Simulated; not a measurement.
## Ti (P6_3/mmc): ballistic conductance

Wanted: the ballistic conductance of Ti (P6_3/mmc) along low-index directions, as a figure of merit for narrow wires.

Program: an electronic-structure code. Level of theory: plane-wave DFT, PBE, PAW files; ballistic transport by layer matching (Landauer), zero bias. Results are calculated unless marked as measured.

### Step 1. Set-up

The structure is hexagonal, space group P6_3/mmc (No. 194). The conventional cell has a = 2.950 Å, b = 2.950 Å, c = 4.686 Å, α = 90.00°, β = 90.00°, γ = 120.00°. Nearest to Ti lie 12 Ti at 2.90 to 2.95 Å.

### Step 2. Ground state

A single point of the primitive cell comes first: the pressure and the density of states show where the cell and the Fermi level stand, and the states by energy give velocity sums over the whole Fermi surface.

Input file input.yaml:

```yaml
crystal:
  lattice:
    - [2.95, 0.0, 0.0]
    - [-1.475, 2.5547749412, 0.0]
    - [0.0, 0.0, 4.686]
  atoms:
    - { symbol: Ti, position: [0.3333333333, 0.6666666667, 0.25] }
    - { symbol: Ti, position: [0.6666666667, 0.3333333333, 0.75] }
hamiltonian:
  xc: pbe
scf:
  occupations: { method: fermi_dirac, width: 0.1 }
kpoints:
  mp_grid: { grid: [16, 16, 9] }
output:
  states_by_energy: { minimum_broadening: 0.025 }
  dos: { projected: false, e_range: [-8, 6], de: 0.05 }
  forces: true
  stress: true
```

The run is started by

```
$ dft run input.yaml --threads 4 --pin off --max-ram 14336MiB --backend cpu --events-out ev --progress --plain --runs-dir out
```

Numbers of over 12 decimals in the logs are rounded to 6 here.

The program printed:

```text
Engine: dft, aarch64-unknown-linux-gnu
Pseudopotentials: kind: paw
Pseudopotential: Ti, paw, valence charge 12, recommended cutoff 420 eV (normal), Ti.paw
Functional definition: PBE
  parameter kappa = 0.804
  parameter beta = 0.066725
  exchange = pbe_x(kappa = kappa, mu = beta*pi^2/3)
  correlation = pbe_c(beta = beta)
Crystal: 2 atoms, lattice volume = 35.316 Å³
Basis set: ecut = 420 eV, 687 PW (Γ), exchange–correlation on 40×40×64 points (8 copies of the dense FFT grid, shifted against one another)
Bands: 16, of which v1, the nominal top of the filled ones, is band 12 counted from 1 (11 counted from 0)
Symmetry: 24 space group operations
Space group: P63/mmc (ITA 194), of the structure as read, at distance tolerance 3.3e-5 Å
k-points: 150 of 2304
Non-local potential: Ti, projectors of the file, l = 0: 3, l = 1: 2, l = 2: 3, l = 3: 1
PAW form: soft (Blöchl's): semilocal exchange-correlation on the pseudo side does not see the compensation charge
PAW one-centre angular grid: Ti, 590 points (default); XC on 64 Gauss nodes
Initial density: superposition of atomic densities (neutral atoms: chi_scale 0, normalization atom), corrected by the library's trained network
Initial wavefunctions: pseudopotential atomic-orbital guess
Functional: x = pbe(κ = 0.804, μ = 0.219515), c = pbe(β = 0.066725)
SCF iter   1: F=—  HF=-4999.367681 eV  |F-HF|=—  |Δ(HF+E_count)|=         —  Δρ=4.06e-3  dr2=2.55e-3  ethr=1.77e-3  ⟨swp⟩=4.4  Hψ=22277  notcnv=0
automatic band count: the SCF goes on with 20 bands, as 16 were too few: the levels above may hold too much charge
preconditioner: auto → none  [metal: Δε(μ)=0.019 eV  Ē_g=4.073 eV  σ=0.100 eV  W_gap=0.05  n_scr=8 (ndim 8)  ℏωp=17.7 eV  f_vac=0.000  D(μ)=2.23/eV (n_scr^D=22)  sad-step TF]
SCF iter   2: F=—  HF=-4999.367141 eV  |F-HF|=—  |Δ(HF+E_count)|=   5.40e-4  Δρ=2.14e-3  dr2=8.42e-4  ethr=1.06e-5  ⟨swp⟩=1.0  Hψ=4200  notcnv=0
SCF iter   3: F=—  HF=-4999.367342 eV  |F-HF|=—  |Δ(HF+E_count)|=   2.01e-4  Δρ=2.57e-4  dr2=1.09e-5  ethr=3.51e-6  ⟨swp⟩=2.4  Hψ=4065  notcnv=0
SCF iter   4: F=—  HF=-4999.367370 eV  |F-HF|=—  |Δ(HF+E_count)|=   2.76e-5  Δρ=6.12e-5  dr2=8.94e-7  ethr=4.55e-8  ⟨swp⟩=2.7  Hψ=5373  notcnv=0
iter 5 did not close the SCF: its close was put off for the readings that it lacked (scf_convergence_deferred on its scf_iter line)
SCF iter   5: F=-4999.367370 eV  HF=-4999.367370 eV  |F-HF|=3.80e-9  |Δ(HF+E_count)|=   9.26e-8  Δρ=5.41e-6  dr2=4.43e-9  ethr=3.72e-9  ⟨swp⟩=3.0  Hψ=5431  notcnv=0
SCF iter   6: F=-4999.367370 eV  HF=-4999.367370 eV  |F-HF|=1.64e-11  |Δ(HF+E_count)|=   4.03e-9  Δρ=4.80e-7  dr2=5.70e-11  ethr=1.84e-11  ⟨swp⟩=2.3  Hψ=8462  notcnv=0
SCF 1 converged in 6 iterations: F = -4999.367370 eV  dr2 = 5.70e-11
  greatest PAW one-centre occupation: 0.999 electrons in one spin orbital (limit 2), on the Ti atom at site 1 (counted from 0), in its partial waves of l = 0
NSCF: frozen V_eff on 8 k-points
SCF converged after 6 iterations
Free energy (F): -4999.367370 eV
Harris-Foulkes:  -4999.367370 eV  (|F-HF|=1.64e-11)
Internal energy: -4999.289199 eV  (E = F + TS)
E sigma→0 (E₀):  -4999.328284 eV
Entropy (-TS):   -0.078171 eV (-39.086 meV/atom)
Fermi energy:    13.102113 eV
--- Per-component energies (eV) ---
  E_band       = -321.331477
  E_kinetic    = 543.914462
  E_local      = -1643.857366  (includes V_loc(G=0)·N_el)
  E_nonlocal   = 16.065278
  E_hartree    = 673.774806
  E_xc         = -194.652815
  E_vxc        = -243.490430  (∫ρ·V_xc dr)
  E_paw        = -2095.013667  (= ΣΔE_a)
  E_vpaw       = -341.512965  (= ΣTr[D̂ρ^β])
  E_aug_tail   = 0.000249  (compensation charges beyond the density's cutoff)
  E_ewald      = -2299.520145
  E_smearing   = -0.078171  (= −TS)
  E_closure    = 0.000000  (closes the sum)
  Σ components = -4999.367370   (vs F -4999.367370, Δ=0.00e0)
--- Forces (eV/Å), atoms counted from 1 ---
  atom   1  Ti    -0.00000000    -0.00000000     0.00000000
  atom   2  Ti     0.00000000     0.00000000     0.00000000
  max |Σ_I F_I| component: 3.70e-17 eV/Å
--- Stress (GPa, compression-positive) ---
       -1.376398       0.000000       0.000000
       -0.000000      -1.376398       0.000000
        0.000000       0.000000      -1.753145
  P = ⅓ Tr σ = -1.5020 GPa (-15.020 kbar)
--- Band table (eV; the first three rows and the last of 150) ---
  k-point 0: bands = [... 8 lower, 6.9739, 10.4790, 13.8175, 13.8956, 13.8956, 13.9908, 14.3784, 14.3784, ... 4 higher]
  k-point 1: bands = [... 8 lower, 7.0763, 10.4218, 13.6472, 13.8475, 13.8475, 13.9343, 14.3236, 14.3236, ... 4 higher]
  k-point 2: bands = [... 8 lower, 7.3766, 10.2066, 13.3124, 13.7689, 13.7689, 13.7761, 14.1850, 14.1850, ... 4 higher]
  k-point 149: bands = [... 8 lower, 11.7252, 11.7635, 12.1699, 12.2552, 12.8735, 12.9428, 14.6626, 14.9136, ... 4 higher]
```

Run time: 2.5 min. Hardware: 4 threads of Arm Neoverse N1, shared host; peak memory 1.1 GiB.

The column dr2 measures how far the density is from self-consistency, as an energy; F and HF (Harris–Foulkes) agree once it is small.

Numbers from this step:

```
free energy             : -4999.3674 eV
energy at zero smearing : -4999.3283 eV
Fermi energy            : 13.10 eV
pressure                : -1.502 GPa
```

The density of states has structure finer than the step of the table below, so its rows give means over 0.25 eV, whole bins alone (the curve runs from -8 to 0.75 eV). Peaks (eV: height): -1.600: 3.77, -0.700: 4.63, 0.300: 4.80.

Cut short of the highest computed levels, where the bands run out. The density of states by energy, zero at the Fermi level; means over each step:

```csv
energy (eV),density of states (states/eV a cell)
-6.25,2.2e-4
-6.00,0.0474
-5.75,0.110
-5.50,0.150
-5.25,0.188
-5.00,0.223
-4.75,0.262
-4.50,0.319
-4.25,0.342
-4.00,0.375
-3.75,0.452
-3.50,0.527
-3.25,0.631
-3.00,0.792
-2.75,1.16
-2.50,1.83
-2.25,1.92
-2.00,2.29
-1.75,2.74
-1.50,2.61
-1.25,2.18
-1.00,2.91
-0.75,4.11
-0.50,3.17
-0.25,1.52
0.00,1.83
0.25,4.13
0.50,4.42
```

The pressure of -1.5 GPa shows that this functional would shrink the cell, by an amount that the stiffness sets; the lattice is kept as given.

### Step 3. Current along the normal of (001)

The cell is set up so that its first two vectors span the (001) plane. A perfect crystal passes every channel, so the count of right-moving states at the Fermi level is the result. The mesh across the current, 32×32, is finer than the density's, because channels open and close sharply across the zone. Energies from -0.27 to 0.27 eV in steps of 0.036 eV cover the slope of the Fermi function at 300 K, so the program can form a conductance.

Input file input.yaml:

```yaml
crystal:
  lattice:
    - [2.95, 0.0, 0.0]
    - [-1.475, 2.5547749412, 0.0]
    - [0.0, 0.0, 4.686]
  atoms:
    - { symbol: Ti, position: [0.6666666667, 0.3333333333, 0.25] }
    - { symbol: Ti, position: [0.3333333333, 0.6666666667, 0.75] }
hamiltonian:
  xc: pbe
scf:
  occupations: { method: fermi_dirac, width: 0.1 }
kpoints:
  mp_grid: { grid: [15, 15, 9] }
output:
  transmission:
    leads: [[0, 0]]
    kmesh: [32, 32]
    e_range: [-0.27, 0.27]
    de: 0.036
```

The program printed:

```text
[...]
Crystal: 2 atoms, lattice volume = 35.316 Å³
Basis set: ecut = 420 eV, 687 PW (Γ)
Bands: 16, of which v1, the nominal top of the filled ones, is band 12 counted from 1 (11 counted from 0)
Symmetry: 24 space group operations
[...]
k-points: 135 of 2025
[...]
SCF iter   1: F=—  HF=-4999.367705 eV  |F-HF|=—  |Δ(HF+E_count)|=         —  Δρ=4.07e-3  dr2=2.59e-3  ethr=1.77e-3  ⟨swp⟩=4.4  Hψ=20162  notcnv=0
[...]
SCF iter   6: F=-4999.367378 eV  HF=-4999.367378 eV  |F-HF|=4.55e-12  |Δ(HF+E_count)|=   3.75e-9  Δρ=3.41e-7  dr2=2.25e-11  ethr=1.86e-11  ⟨swp⟩=1.3  Hψ=6562  notcnv=0
SCF 1 converged in 6 iterations: F = -4999.367378 eV  dr2 = 2.25e-11
[...]
transmission: 66 of 612 steps passed
transmission: 126 of 612 steps passed
[...]
transmission: 612 of 612 steps passed
SCF converged after 6 iterations
Free energy (F): -4999.367378 eV
[...]
Internal energy: -4999.289201 eV  (E = F + TS)
E sigma→0 (E₀):  -4999.328290 eV
Entropy (-TS):   -0.078177 eV (-39.088 meV/atom)
Fermi energy:    13.102245 eV
[...]
--- Band table (eV; the first three rows and the last of 135) ---
  k-point 0: bands = [... 8 lower, 6.9739, 10.4790, 13.8174, 13.8956, 13.8956, 13.9908, 14.3785, 14.3785, ... 4 higher]
  k-point 1: bands = [... 8 lower, 7.0763, 10.4218, 13.6472, 13.8476, 13.8476, 13.9343, 14.3236, 14.3236, ... 4 higher]
  k-point 2: bands = [... 8 lower, 7.3766, 10.2066, 13.3123, 13.7689, 13.7689, 13.7761, 14.1850, 14.1850, ... 4 higher]
  k-point 134: bands = [... 8 lower, 11.8693, 11.9271, 12.0625, 12.0625, 12.9117, 12.9117, 14.6712, 14.9165, ... 4 higher]
--- Transmission ---
  basis      : 61 plane waves across, 6 finite elements along
  points     : 102, standing for a mesh of 32 x 32
  filling    : by the input's occupations and mesh, since the crystals that have channels conduct as metals do. If one of these is a semiconductor, that mesh has misplaced its level
  energies   : 16 from -0.270000 to 0.270000 eV about the Fermi level, 0.036000 eV apart; the leads are filled to 0.000000 eV, and channels, transmission and decay are at 0.018000 eV
  crystal 0  : Ti2, at the sites [0, 0], period 4.6860 Å: whole cells are its period
    offset         : up to 0.0000 Å between an atom of the period and one for which it stands
    filled         : 36.4 meV under the level at which it is neutral
    channels       : 6.582031e-1 a spin
    conductance    : 6.6178e14 S/m² at 300 K; may be off by some 0.0 % by where its bands' edges are placed, 5.7 % from the k-mesh, 5.4 % from the distance to neutral
    slowest decay  : 0.0241 /Å at (0.2188, 0.2188)
```

Elapsed: 53 s, on 4 threads; peak memory 0.36 GiB; 2.8 min of CPU time.

This step gave:

| Item | Value |
| --- | --- |
| cell area | 7.537 Å² |
| ballistic conductance of the lead | 6.62e14 S/m² |
| estimated errors of the lead's conductance | 0, 5.7, 5.4 % (band edges, k-mesh, distance from neutral) |
| lead conductance per cell | 0.6437 G₀ |

Per spin. Open channels, zone mean, lead against energy, zero at the Fermi level:

```csv
energy (eV),"open channels, zone mean, lead"
-0.270,0.516
-0.234,0.533
-0.198,0.551
-0.162,0.580
-0.126,0.604
-0.090,0.609
-0.054,0.586
-0.018,0.621
0.018,0.658
0.054,0.688
0.090,0.734
0.126,0.840
0.162,0.863
0.198,0.939
0.234,0.957
0.270,1.12
```

Open channels over k1 and k2. At -0.0180 eV from the Fermi level (the log's summary may quote the solved energy on the other side of it).

Ten even steps from '0' (0.00) to '9' (2.00), each cell a mean:
```
00000000660000000000009999993000
00000000000000000000009999999600
00000000000000000000009999999992
50000000000000000000009999999999
91000000000000000000001999999999
99000000000444400000000499999999
81000000018955577110000011888888
00000000097577777774000000000000
00000000094499999856700000000000
00000000066599999996590000000000
00000000009499993999866000000000
00000000000948999999948300000000
00000000000384699999944900000000
00000000000007668888846900000000
55555550000000447744479400000000
99999998810000001177781000000008
99999999990000000000000000000004
89999999998000000000000000000000
05999999999000000000000000000000
00299999999000000000000000000000
00006999999000000000000330000000
00000399999000000000006996600000
```
Columns: k1 (b1) from -0.5 to 0.469; rows upwards: k2 (b2) from -0.5 to 0.469.

K parallel (0, 0); listed up to 1.5 Å⁻¹. Im kz of the slowest decaying states against energy, zero at the Fermi level:

```csv
energy (eV),decay 1 (Å⁻¹),decay 2 (Å⁻¹)
-0.270,0.213,0.655
-0.234,0.199,0.644
-0.198,0.184,0.632
-0.162,0.166,0.620
-0.126,0.146,0.608
-0.090,0.121,0.595
-0.054,0.0881,0.582
-0.018,0.0263,0.569
0.018,0.555,-
0.054,0.541,-
0.090,0.526,-
0.126,0.510,-
0.162,0.494,-
0.198,0.476,-
0.234,0.458,-
0.270,0.439,-
```

The program's largest error estimate for it is 5.7 %, from the k-mesh.

By hand: G/A = G0 N/A = 7.748×10⁻⁵ S × 0.6437 / 7.537×10⁻²⁰ m² = 0.662×10¹⁵ S/m², with N the thermal mean of the channels per spin.

### Step 4. Current along the normal of (100)

The cell is set up so that its first two vectors span the (100) plane. A perfect crystal passes every channel, so the count of right-moving states at the Fermi level is the result.

System of this step: Ti. Symmetry: P6_3/mmc, No. 194, hexagonal system. The conventional cell has a = 2.950 Å, b = 2.950 Å, c = 4.686 Å, α = 90.00°, β = 90.00°, γ = 120.00°. Ti has 12 Ti at 2.90 to 2.95 Å nearest. built on the (1 0 0) plane.

Input file input.yaml:

```yaml
crystal:
  lattice:
    - [2.95, 0.0, 0.0]
    - [0.0, 4.686, 0.0]
    - [0.0, 0.0, 5.1095498823]
  atoms:
    - { symbol: Ti, position: [0.5, 0.75, 0.1666666667] }
    - { symbol: Ti, position: [0.0, 0.25, 0.3333333333] }
    - { symbol: Ti, position: [0.0, 0.75, 0.6666666667] }
    - { symbol: Ti, position: [0.5, 0.25, 0.8333333333] }
hamiltonian:
  xc: pbe
scf:
  occupations: { method: fermi_dirac, width: 0.1 }
kpoints:
  mp_grid: { grid: [13, 9, 8] }
output:
  transmission:
    leads: [[0, 0]]
    kmesh: [28, 18]
    e_range: [-0.27, 0.27]
    de: 0.036
```

The program printed:

```text
[...]
Crystal: 4 atoms, lattice volume = 70.633 Å³
Basis set: ecut = 420 eV, 1379 PW (Γ)
Bands: 29, of which v1, the nominal top of the filled ones, is band 24 counted from 1 (23 counted from 0)
Symmetry: 16 space group operations
[...]
k-points: 175 of 936
[...]
SCF iter   1: F=—  HF=-9998.734954 eV  |F-HF|=—  |Δ(HF+E_count)|=         —  Δρ=4.06e-3  dr2=5.11e-3  ethr=1.77e-3  ⟨swp⟩=4.2  Hψ=19244  notcnv=0
[...]
SCF iter   6: F=-9998.734643 eV  HF=-9998.734643 eV  |F-HF|=2.00e-9  |Δ(HF+E_count)|=   3.11e-8  Δρ=4.50e-6  dr2=8.08e-9  ethr=2.08e-10  ⟨swp⟩=3.2  Hψ=11910  notcnv=0
SCF 1 converged in 6 iterations: F = -9998.734643 eV  dr2 = 8.08e-9
[...]
transmission: 105 of 1050 steps passed
transmission: 210 of 1050 steps passed
[...]
transmission: 1050 of 1050 steps passed
SCF converged after 6 iterations
Free energy (F): -9998.734643 eV
[...]
Internal energy: -9998.578247 eV  (E = F + TS)
E sigma→0 (E₀):  -9998.656445 eV
Entropy (-TS):   -0.156395 eV (-39.099 meV/atom)
Fermi energy:    13.101904 eV
[...]
--- Band table (eV; the first three rows and the last of 175) ---
  k-point 0: bands = [... 20 lower, 11.3191, 12.4884, 13.6235, 13.7333, 13.8174, 13.8955, 13.8955, 13.9906, ... 1 higher]
  k-point 1: bands = [... 20 lower, 11.3767, 12.4806, 13.6139, 13.6567, 13.6761, 13.7646, 13.9717, 14.1648, ... 1 higher]
  k-point 2: bands = [... 20 lower, 11.5475, 12.4946, 13.1602, 13.3553, 13.7536, 13.8550, 14.0421, 14.1492, ... 1 higher]
  k-point 174: bands = [... 20 lower, 12.2410, 12.2410, 12.3955, 12.3955, 14.1589, 14.1589, 14.4999, 14.4999, ... 1 higher]
--- Transmission ---
  basis      : 119 plane waves across, 7 finite elements along
  points     : 150, standing for a mesh of 28 x 18
[...]
crystal 0  : Ti4, at the sites [0, 0], period 5.1095 Å: whole cells are its period
[...]
filled         : 36.8 meV under the level at which it is neutral
    channels       : 1.051587e0 a spin
[...]
slowest decay  : 0.1017 /Å at (0.5000, 0.3333)
```

Wall time 7.6 min (4 threads); peak memory 0.54 GiB; 25 min of CPU time.

Numbers from this step:

```yaml
free_energy: -9998.7346 eV
energy_at_zero_smearing: -9998.6564 eV
cell_area: 13.82 Å²
ballistic_conductance_of_the_lead: 5.80e14 S/m²
estimated_errors_of_the_lead_s_conductance: 0, 4.6, 3.3 % (band edges, k-mesh, distance from neutral)
lead_conductance_per_cell: 1.035 G₀
```

Per spin. Open channels, zone mean, lead against energy, zero at the Fermi level:

```
energy (eV)  open channels, zone mean, lead
     -0.270                           0.956
     -0.234                           0.933
     -0.198                           0.988
     -0.162                           0.968
     -0.126                               1
     -0.090                            1.00
     -0.054                           0.996
     -0.018                           0.996
      0.018                            1.05
      0.054                            1.05
      0.090                            1.14
      0.126                            1.23
      0.162                            1.38
      0.198                            1.67
      0.234                            1.82
      0.270                            1.96
```

Open channels over k1 and k2. At -0.0180 eV from the Fermi level (the log's summary may quote the solved energy on the other side of it).

Ten even steps from '_' (0.00) to '@' (4.00):
```
++++++++++++++++::::::::::++++++::::::::::++++++++++++++
++::::++++++++++++++::::::::++::::::::++++++++++++++::::
__::::::++++++::++++::::::::++::::::::++++::++++++::::::
________________::::::::::++++++::::::::::______________
__________________::::::++++++++++::::::________________
__________________::::++++++++++++++::::________________
__________________::::++++++++++++++::::________________
__________________::++++++++++++++++++::________________
__________________::++++++++++++++++++::________________
__________________::++++++++++++++++++::________________
__________________::::++++++++++++++::::________________
__________________::::++++++++++++++::::________________
__________________::::::++++++++++::::::________________
________________::::::::::++++++::::::::::______________
__::::::++++++::++++::::::::++::::::::++++::++++++::::::
++::::++++++++++++++::::::::++::::::::++++++++++++++::::
++++++++++++++++::::::::::++++++::::::::::++++++++++++++
@@@@++++++++++++++______++++++++++______++++++++++++++@@
```
Columns: k1 (b1) from -0.5 to 0.464; rows upwards: k2 (b2) from -0.5 to 0.444.

K parallel (0, 0); listed up to 1.5 Å⁻¹. The Im kz of the slowest decaying states by energy, zero at the Fermi level:

| energy (eV) | decay 1 (Å⁻¹) | decay 2 (Å⁻¹) | decay 3 (Å⁻¹) | decay 4 (Å⁻¹) |
| --- | --- | --- | --- | --- |
| -0.270 | 0.301 | 0.322 | 0.554 | 0.686 |
| -0.234 | 0.302 | 0.328 | 0.545 | 0.679 |
| -0.198 | 0.303 | 0.334 | 0.536 | 0.672 |
| -0.162 | 0.303 | 0.339 | 0.527 | 0.660 |
| -0.126 | 0.302 | 0.344 | 0.517 | 0.644 |
| -0.090 | 0.301 | 0.348 | 0.508 | 0.627 |
| -0.054 | 0.300 | 0.352 | 0.498 | 0.610 |
| -0.018 | 0.298 | 0.356 | 0.488 | 0.592 |
| 0.018 | 0.296 | 0.360 | 0.477 | 0.573 |
| 0.054 | 0.293 | 0.363 | 0.466 | 0.554 |
| 0.090 | 0.290 | 0.366 | 0.455 | 0.533 |
| 0.126 | 0.286 | 0.369 | 0.444 | 0.512 |
| 0.162 | 0.281 | 0.372 | 0.432 | 0.489 |
| 0.198 | 0.276 | 0.375 | 0.420 | 0.466 |
| 0.234 | 0.271 | 0.377 | 0.408 | 0.440 |
| 0.270 | 0.264 | 0.380 | 0.395 | 0.413 |

The ballistic conductance of the lead is 5.8e14 S/m², 12 % under the 6.6e14 S/m² of the last finished run.

(Continued in part 2 of 2.)

[Logs are printed without paths, hosts, clocks, repeated set-up lines and the standing remarks that a program may print on its own settings, such as how far it seeks lower states.]

[Hosts, paths, dates, database ids (printed as entryN), source tags and the programs' standing remarks are cut or masked in the printed files.]
